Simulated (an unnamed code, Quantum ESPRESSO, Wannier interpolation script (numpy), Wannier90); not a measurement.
# Spin Hall response of Os, part 2 of 2

How well does Os turn a charge current into a spin current?

unnamed code; PBE, plane waves, spinors with spin–orbit coupling; Wannier interpolation.

So far, spin Hall conductivity: step 4 (sums over the zone) -52.

**5. A changed input**

Level of this step: Wannier interpolation of PBE plane-wave DFT on spinors with spin-orbit coupling, PAW potentials; rigid bands, intrinsic parts (Wannier interpolation script (numpy)).

One choice of the model is changed to see whether the results hang on it: no averaging over the point group.

berry.in

```
seed = w
model = projections
fermi_energy = 26.25177
temperature = 100
threads = 2
electrons = 16
meshes = 24 24 12
outer_window = 14.96 68.44
frozen_window = 14.96 29.25
subspace_iterations = 15
spread_steps = 150
start = atomic
l_leaves_out = 3 4  # p shells of the metals
broadening = 0.2
symmetrise = false
reduce_mesh = false
bands_file = bands.tsv
path = 0 0 0  0.5 0 0  0.33333333 0.33333333 0  0 0 0  0 0 0.5  0.5 0 0.5
check_window = 1.5
```

Launch:

```
> python berry.py berry.in
```

What it wrote:

```text
Wannier interpolation of Berry-phase quantities

 bands 88, functions 36, k-points 108 (6 6 3), neighbours 8
 states in the outer window: 64 to 70; frozen: 20 to 24
 subspace: Omega_I = 31.0950 A^2 after 15 iterations; least singular value of the projections 5.26e-02; spread descent 150 steps; share on the trial orbitals 0.9896
 total spread 40.3452 A^2
   n      centre (A)                     spread (A^2)
   1   -0.1866    2.0546    0.9800     1.1100
   2    0.1865    2.0552    0.9800     1.1096
   3    1.5542    0.3139    3.1401     1.1098
   4    1.1805    0.3152    3.1396     1.1106
   5   -0.0270    1.8829    1.6133     1.1884
   6    0.0244    1.8829    1.6132     1.1896
[...]
sums are averaged over 1 operations of the point group (0 with time reversal)
 Fermi level of the model for 16 electrons at 100 K: 26.1470 eV (-105 meV from the typed one)

 bands on the path within 1.5 eV of the Fermi level: miss against the run's own, r.m.s. 20.0 meV, largest 183 meV (667 levels)
 model ready after 32 s

 anomalous Hall conductivity at the Fermi level (S/cm)
   mesh            T = 0: yz          zx          xy    |  T: yz          zx          xy       seconds   points summed
   24   24   12         -2.1         5.0        10.5  |        -4.4        -4.3       -12.6       8.6      6912
 mesh 24 24 12: spin Hall z:xy x:yz y:zx     -68.4    -262.6    -154.4; orbital    4010.4    4747.4    4159.2; Nernst   0.075   0.037   0.068
 largest part removed by the averaging on the shifted mesh 24 24 12 (noise of model and mesh): ahc 0, shc 0, ohc 0

 at the Fermi level, T = 100 K: states below 16.014, density of states 1.100 /eV a cell
 anomalous Nernst conductivity yz zx xy (A/(m K)):     0.075     0.037     0.068
 plasma energies xx yy zz (eV):    7.570    7.349    8.139
 spin moment of the model (muB):    0.000    0.000   -0.001
[...]
spin Hall conductivity ((hbar/e) S/cm); rows current, columns field
   x        21.5        4.4        8.8
            11.8      -35.1     -262.6
           -17.0      173.4       -6.9
   y        10.1      -37.0      242.7
            33.7       -3.2       -1.3
          -154.4       32.1        2.0
   z        17.3      -68.4        2.1
            77.0        0.7        6.0
             4.4       13.9       -2.8
 orbital (atom-centred) Hall conductivity ((hbar/e) S/cm); rows current, columns field
   x        -1.8      -13.0      -13.0
            -8.3       -8.8     4747.4
            16.5    -4116.4       12.6
   y        -2.6       -7.3    -4740.6
             0.2        3.8       33.4
          4159.2        2.1       -3.7
   z         9.5     4010.4        6.3
         -3989.3       13.2       -4.0
            -3.8       16.1      -13.1
 Berry curvature dipole D_ab:  -0.0254   0.0120   0.1324  -0.0196  -0.0223   0.0804  -0.0318  -0.0114   0.0798

[...]
done after 41 s
```

Run time: 41 s. Hardware: 2 threads of Arm Neoverse V2, shared host; peak memory 0.55 GiB; 55 s of CPU time.

This step gave:

- gauge-invariant spread: 31.09 Å²
- miss along the path near the Fermi energy, r.m.s.: 0.02002 eV
- miss along the path near the Fermi energy, largest: 0.1826 eV
- total spread: 40.35 Å²

On the same mesh the spin Hall value goes from -67.9 to -68 (hbar/e) S/cm, a change of 0.15 %, so on this mesh it hardly hangs on this choice.

**6. Another try**

One choice of the model is changed to see whether the results hang on it: another start of the spread descent.

berry.in: that of step 5 with these lines changed.

```diff
@@ -6,3 +6,4 @@
 electrons = 16
-meshes = 24 24 12
+meshes = 24 24 12  54 54 27
+reduce_mesh = true
 outer_window = 14.96 68.44
@@ -11,7 +12,5 @@
 spread_steps = 150
-start = atomic
 l_leaves_out = 3 4  # p shells of the metals
 broadening = 0.2
-symmetrise = false
-reduce_mesh = false
+start = sp3
 bands_file = bands.tsv
```

Launch:

```
> python berry.py berry.in
```

What it wrote:

```text
Wannier interpolation of Berry-phase quantities

 bands 88, functions 36, k-points 108 (6 6 3), neighbours 8
 states in the outer window: 64 to 70; frozen: 20 to 24
 subspace: Omega_I = 31.0950 A^2 after 15 iterations; least singular value of the projections 5.26e-02; spread descent 150 steps; share on the trial orbitals 0.9896
 total spread 40.0147 A^2
   n      centre (A)                     spread (A^2)
   1    0.5604    1.4692    0.9670     1.1398
   2    0.5604    1.4692    0.9670     1.1398
   3    1.4284    1.3335    2.8507     1.1701
   4    1.4284    1.3335    2.8507     1.1701
   5    0.3548    1.7624    1.5464     1.1468
   6    0.3548    1.7624    1.5464     1.1468
[...]
sums are averaged over 48 operations of the point group (24 with time reversal)
 Fermi level of the model for 16 electrons at 100 K: 26.1547 eV (-97 meV from the typed one)

 bands on the path within 1.5 eV of the Fermi level: miss against the run's own, r.m.s. 22.6 meV, largest 231 meV (675 levels)
 model ready after 27 s

 anomalous Hall conductivity at the Fermi level (S/cm)
   mesh            T = 0: yz          zx          xy    |  T: yz          zx          xy       seconds   points summed
   24   24   12          0.0         0.0         0.0  |         0.0         0.0         0.0       8.8      6912
   54   54   27          0.0         0.0         0.0  |         0.0         0.0         0.0       8.7      6480
 mesh 24 24 12: spin Hall z:xy x:yz y:zx     -72.1    -217.4    -134.4; orbital    4016.0    4755.7    4185.3; Nernst   0.000   0.000   0.000
 mesh 54 54 27: spin Hall z:xy x:yz y:zx     -47.0    -224.2     -70.4; orbital    4033.9    4737.5    4135.1; Nernst   0.000   0.000   0.000
 largest part removed by the averaging on the shifted mesh 24 24 12 (noise of model and mesh): ahc 11, shc 21, ohc 41

 at the Fermi level, T = 100 K: states below 16.027, density of states 1.313 /eV a cell
[...]
plasma energies xx yy zz (eV):    7.814    7.814    9.308
[...]
spin Hall conductivity ((hbar/e) S/cm); rows current, columns field
   x         0.0        0.0        0.0
             0.0        0.0     -224.2
             0.0       70.4        0.0
   y         0.0        0.0      224.2
             0.0        0.0        0.0
           -70.4        0.0        0.0
   z         0.0      -47.0        0.0
            47.0        0.0        0.0
             0.0        0.0        0.0
 orbital (atom-centred) Hall conductivity ((hbar/e) S/cm); rows current, columns field
   x         0.0        0.0        0.0
             0.0        0.0     4737.5
             0.0    -4135.1        0.0
   y         0.0        0.0    -4737.5
             0.0        0.0        0.0
          4135.1        0.0        0.0
   z         0.0     4033.9        0.0
         -4033.9        0.0        0.0
             0.0        0.0        0.0
[...]
done after 45 s
```

The job ended after 45 s (2 threads; peak memory 0.55 GiB).

This step gave:

```
gauge-invariant spread                             : 31.09 Å²
miss along the path near the Fermi energy, r.m.s.  : 0.02263 eV
miss along the path near the Fermi energy, largest : 0.2314 eV
total spread                                       : 40.01 Å²
```

On the same mesh the spin Hall value goes from -33.2 to -47 (hbar/e) S/cm, a change of 42 %, so this choice matters.

**7. Summary of results**

```
spin Hall conductivity z:xy (spin:current,field) at 100 K                                        : -52 (hbar/e) S/cm
orbital Hall conductivity z:xy at 100 K, atom-centred L of d and f shells and p of p-block atoms : 4048 (hbar/e) S/cm
Wannier functions                                                                                : 36, miss along the path 20 meV r.m.s. near the Fermi energy
```

In words: The spin Hall conductivity z:xy is -52 (hbar/e) S/cm (in doubt, see below). The largest component of the tensor is another one, x:yz with -276 on the last mesh and -258 on the one before. In doubt: the spin Hall value (on the coarsest mesh the averaging over the point group removed a part that isn't small against it). Only the intrinsic part is computed; wherever there are carriers, scattering adds side-jump and skew parts of either sign.

[Logs and program files are shortened in this print: banners, set-up blocks, solver, clock and traceback lines can be left out without a mark of their own.]

[Logs are printed without paths, hosts, clocks, repeated set-up lines and the standing remarks that a program may print on its own settings, such as how far it seeks lower states.]

[Hosts, paths, dates, database ids (printed as entryN), source tags and the programs' standing remarks are cut or masked in the printed files.]

[Where a cell is said to come from a database of computed structures, the database is the Materials Project.]

[Lattice constants of own cells that a recipe calls measured were typed without a cited source.]

[This study's Quantum ESPRESSO runs used version 7.5.]
